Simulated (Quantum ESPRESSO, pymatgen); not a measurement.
# How much do settings move the PBEsol cell of LaSb?, part 2 of 2

A determination of LaSb (Journal of the Less-Common Metals 166 221 1990; from the Crystallography Open Database) has the symmetry Fm-3m by its coordinates and, in the standard setting, a = 6.4900 Å; the temperature isn't stated. Of 2 other database entries left by a screen for date, conditions and known doubts (one for each paper, copies merged, outliers from papers on other subjects dropped), 2 agree within 0.3 % on the edges; their volumes differ by -0.7 to +0.5 %. The edges are given to two decimals, so volume errors under about 0.2 % aren't resolved. The calculations give a static lattice, without the thermal and zero-point expansion that the measured cell holds, so a cell somewhat smaller than measured can be the better one. Before PBEsol is judged against this, how far do numerical settings move its result?

Plane-wave DFT relaxations.

So far. Step 3 (PBEsol, cutoff 735 eV): PBEsol, cutoff 735 eV: volume error -1.7 %, against -1.7 % for PBEsol; the edges move by 0.00 % at most. Step 4 (PBEsol, k-mesh 7×7×7): PBEsol, k-mesh 7×7×7: volume error -1.7 %, against -1.7 % for PBEsol; the edges move by 0.02 % at most.

## Step 5: PBEsol, cutoff 408 eV

Level of this step: DFT, PBEsol, plane waves, GBRV 1.5 ultrasoft potentials, scalar-relativistic, no spin, cell and ions relaxed at zero pressure, no thermal or zero-point expansion (Quantum ESPRESSO).

This run takes the base input with another plane-wave cutoff, for wavefunctions and density alike. Stress converges more slowly with the basis than energy does, so cells feel a low cutoff first.

pw.in reads:

```
&control
  calculation = 'vc-relax'
  pseudo_dir = './'
  outdir = './tmp'
  disk_io = 'none'
  tstress = .true.
  tprnfor = .true.
  forc_conv_thr = 3.89e-04
  etot_conv_thr = 1.0e-4
  nstep = 60
/
&system
  ibrav = 0
  nat = 2
  ntyp = 2
  ecutwfc = 30
  ecutrho = 180
  occupations = 'smearing'
  smearing = 'fd'
  degauss = 0.00367
/
&electrons
  conv_thr = 1.0e-08
  mixing_beta = 0.4
  electron_maxstep = 120
/
&ions
/
&cell
  press_conv_thr = 0.15
/
ATOMIC_SPECIES
  La 138.905 la_pbesol_v1.uspp.F.UPF
  Sb 121.760 sb_pbesol_v1.4.uspp.F.UPF
CELL_PARAMETERS angstrom
  0.00000000 3.24500000 3.24500000
  3.24500000 0.00000000 3.24500000
  3.24500000 3.24500000 0.00000000
ATOMIC_POSITIONS crystal
  La 0.00000000 0.00000000 0.00000000
  Sb 0.50000000 0.50000000 0.50000000
K_POINTS automatic
  9 9 9 0 0 0
```

Run with:

```sh
OMP_NUM_THREADS=1 mpirun -n 4 pw.x -nk 4 -in pw.in > pw.x.log
```

Output:

```text
[banner, memory and clock lines left out]
Program PWSCF v.7.5 starts

          URL

     Message from routine setup:
     using ibrav=0 with symmetry is DISCOURAGED, use correct ibrav instead

     G-vector sticks info

     bravais-lattice index     =            0
     lattice parameter (alat)  =       8.6722  a.u.
     unit-cell volume          =     461.1802 (a.u.)^3
     number of atoms/cell      =            2
[...]
Computing stress (Cartesian axis) and pressure

     negative rho (up, down):  5.775E-02 0.000E+00
          total   stress  (Ry/bohr**3)                   (kbar)     P=      -55.20
[...]
-0.00000000  -0.00037523   0.00000000           -0.00      -55.20        0.00
   0.00000000   0.00000000  -0.00037523            0.00        0.00      -55.20

     Message from routine punch:
     Nothing written, as per user request (disk_io='none')

     [... timings left out ...]
[key lines of the parts left out:]
!    total energy              =    -286.93885368 Ry
the Fermi energy is    10.8623 ev
convergence has been achieved in  15 iterations
```

Run time: 24 s. Hardware: 4 MPI ranks of Arm Neoverse V2, shared host; peak memory 0.46 GiB; 97 s of CPU time.

Conventional cell: a = 6.2965 Å (-2.98 %); volume 31.204 Å³ an atom.

The last calculation, on a fresh basis, leaves -5.52 GPa. So large a residue means that the walk and the final basis disagree, and the cell can't be trusted at this setting.

PBEsol, cutoff 408 eV: volume error -8.7 %, against -1.7 % for PBEsol; the edges move by 2.42 % at most.

It is left out of the comparison.

## Step 6: PBEsol, k-mesh 12×12×12

This run takes the base input with another k-mesh, to see whether the cell has converged in Brillouin-zone sampling.

pw.in: that of step 5 with these lines changed.

```diff
@@ -15,4 +15,4 @@
   ntyp = 2
-  ecutwfc = 30
-  ecutrho = 180
+  ecutwfc = 40
+  ecutrho = 240
   occupations = 'smearing'
@@ -42,2 +42,2 @@
 K_POINTS automatic
-  9 9 9 0 0 0
+  12 12 12 0 0 0
```

Output:

```text
[banner, memory and clock lines left out]
Program PWSCF v.7.5 starts

          URL

     Message from routine setup:
     using ibrav=0 with symmetry is DISCOURAGED, use correct ibrav instead

     G-vector sticks info

     bravais-lattice index     =            0
     lattice parameter (alat)  =       8.6722  a.u.
     unit-cell volume          =     461.1802 (a.u.)^3
     number of atoms/cell      =            2
[...]
Computing stress (Cartesian axis) and pressure

     negative rho (up, down):  5.714E-02 0.000E+00
          total   stress  (Ry/bohr**3)                   (kbar)     P=        0.02
[...]
-0.00000000   0.00000015  -0.00000000           -0.00        0.02       -0.00
  -0.00000000  -0.00000000   0.00000015           -0.00       -0.00        0.02

     Message from routine punch:
     Nothing written, as per user request (disk_io='none')

     [... timings left out ...]
[key lines of the parts left out:]
!    total energy              =    -286.97502500 Ry
the Fermi energy is     9.9492 ev
convergence has been achieved in  15 iterations
```

Run time: 70 s. Hardware: 4 MPI ranks; peak memory 0.62 GiB.

Conventional cell: a = 6.4525 Å (-0.58 %); volume 33.581 Å³ an atom.

PBEsol, k-mesh 12×12×12: volume error -1.7 %, against -1.7 % for PBEsol; the edges move by 0.00 % at most.

## Step 7: PBEsol (QE, PseudoDojo)

Quantum ESPRESSO runs PBEsol again with another set of potentials, PseudoDojo 0.4.1 norm-conserving, and a cutoff of 1143 eV that wasn't tested.

pw.in: that of step 6 with these lines changed.

```diff
@@ -15,4 +15,4 @@
   ntyp = 2
-  ecutwfc = 40
-  ecutrho = 240
+  ecutwfc = 84
+  ecutrho = 336
   occupations = 'smearing'
@@ -32,4 +32,4 @@
 ATOMIC_SPECIES
-  La 138.905 la_pbesol_v1.uspp.F.UPF
-  Sb 121.760 sb_pbesol_v1.4.uspp.F.UPF
+  La 138.905 La.upf
+  Sb 121.760 Sb.upf
 CELL_PARAMETERS angstrom
@@ -42,2 +42,2 @@
 K_POINTS automatic
-  12 12 12 0 0 0
+  9 9 9 0 0 0
```

Output:

```text
[banner, memory and clock lines left out]
Program PWSCF v.7.5 starts

          URL

     Message from routine setup:
     using ibrav=0 with symmetry is DISCOURAGED, use correct ibrav instead

     G-vector sticks info

     bravais-lattice index     =            0
     lattice parameter (alat)  =       8.6722  a.u.
     unit-cell volume          =     461.1802 (a.u.)^3
     number of atoms/cell      =            2
[...]
Total force =     0.000000     Total SCF correction =     0.000000

     Computing stress (Cartesian axis) and pressure

          total   stress  (Ry/bohr**3)                   (kbar)     P=       -0.22
[...]
0.00000000  -0.00000152  -0.00000000            0.00       -0.22       -0.00
   0.00000000  -0.00000000  -0.00000152            0.00       -0.00       -0.22

     Message from routine punch:
     Nothing written, as per user request (disk_io='none')

     [... timings left out ...]
[key lines of the parts left out:]
!    total energy              =    -251.97579443 Ry
the Fermi energy is    10.0395 ev
convergence has been achieved in  14 iterations
```

Run time: 2.2 min. Hardware: 4 MPI ranks; peak memory 0.37 GiB.

Conventional cell: a = 6.4452 Å (-0.69 %); volume 33.468 Å³ an atom.

PBEsol (QE, PseudoDojo): volume error -2.1 %, against -1.7 % for PBEsol; the edges move by 0.11 % at most.

## Step 8: Side by side

| run | Δa (%) | ΔV (%) | wall time |
| --- | --- | --- | --- |
| PBEsol | -0.58 | -1.7 | 42 s |
| PBEsol, cutoff 735 eV | -0.58 | -1.7 | 74 s |
| PBEsol, k-mesh 7×7×7 | -0.56 | -1.7 | 37 s |
| PBEsol, k-mesh 12×12×12 | -0.58 | -1.7 | 70 s |
| PBEsol (QE, PseudoDojo) | -0.69 | -2.1 | 2.2 min |

Quantum ESPRESSO times are on 4 MPI ranks of Arm Neoverse V2, shared host.

## Step 9: What came out

| Quantity | Value |
| --- | --- |
| measured volume | 34.170 Å³ an atom |
| PBEsol, base settings | 33.581 Å³ an atom (-1.7 %) |
| range over the runs of the table | -2.1 to -1.7 % |

In words: Among the runs of the table, settings and potentials move the PBEsol volume by 0.3 points at most (PBEsol (QE, PseudoDojo)) and single edges by 0.11 %, against a volume error of -1.7 % in the base run. A denser mesh and a higher cutoff move no edge by more than 0.01 %. With other potentials the volume differs by -0.3 points (PBEsol (QE, PseudoDojo)); their own cutoffs and meshes weren't tested, so this compares set-ups and not programs. Thermal and zero-point motion add to the measured volume, from a few tenths of a percent in stiff or open networks to a few percent in soft salts, soft metals and crystals of the lightest elements. A static lattice lacks it, so the fair target lies below the measured volume, by an amount that wasn't calculated. The other entries differ from the reference by up to 0.7 % in volume. The series held 9 more runs that this account leaves out, of which 2 used unsound settings on purpose. Their results may lie outside the ranges given here.

[Logs are printed without paths, hosts, clocks, repeated set-up lines and the standing remarks that a program may print on its own settings, such as how far it seeks lower states.]

[Hosts, paths, dates, database ids (printed as entryN), source tags and the programs' standing remarks are cut or masked in the printed files.]

[Quantum ESPRESSO's closing line is left out.]
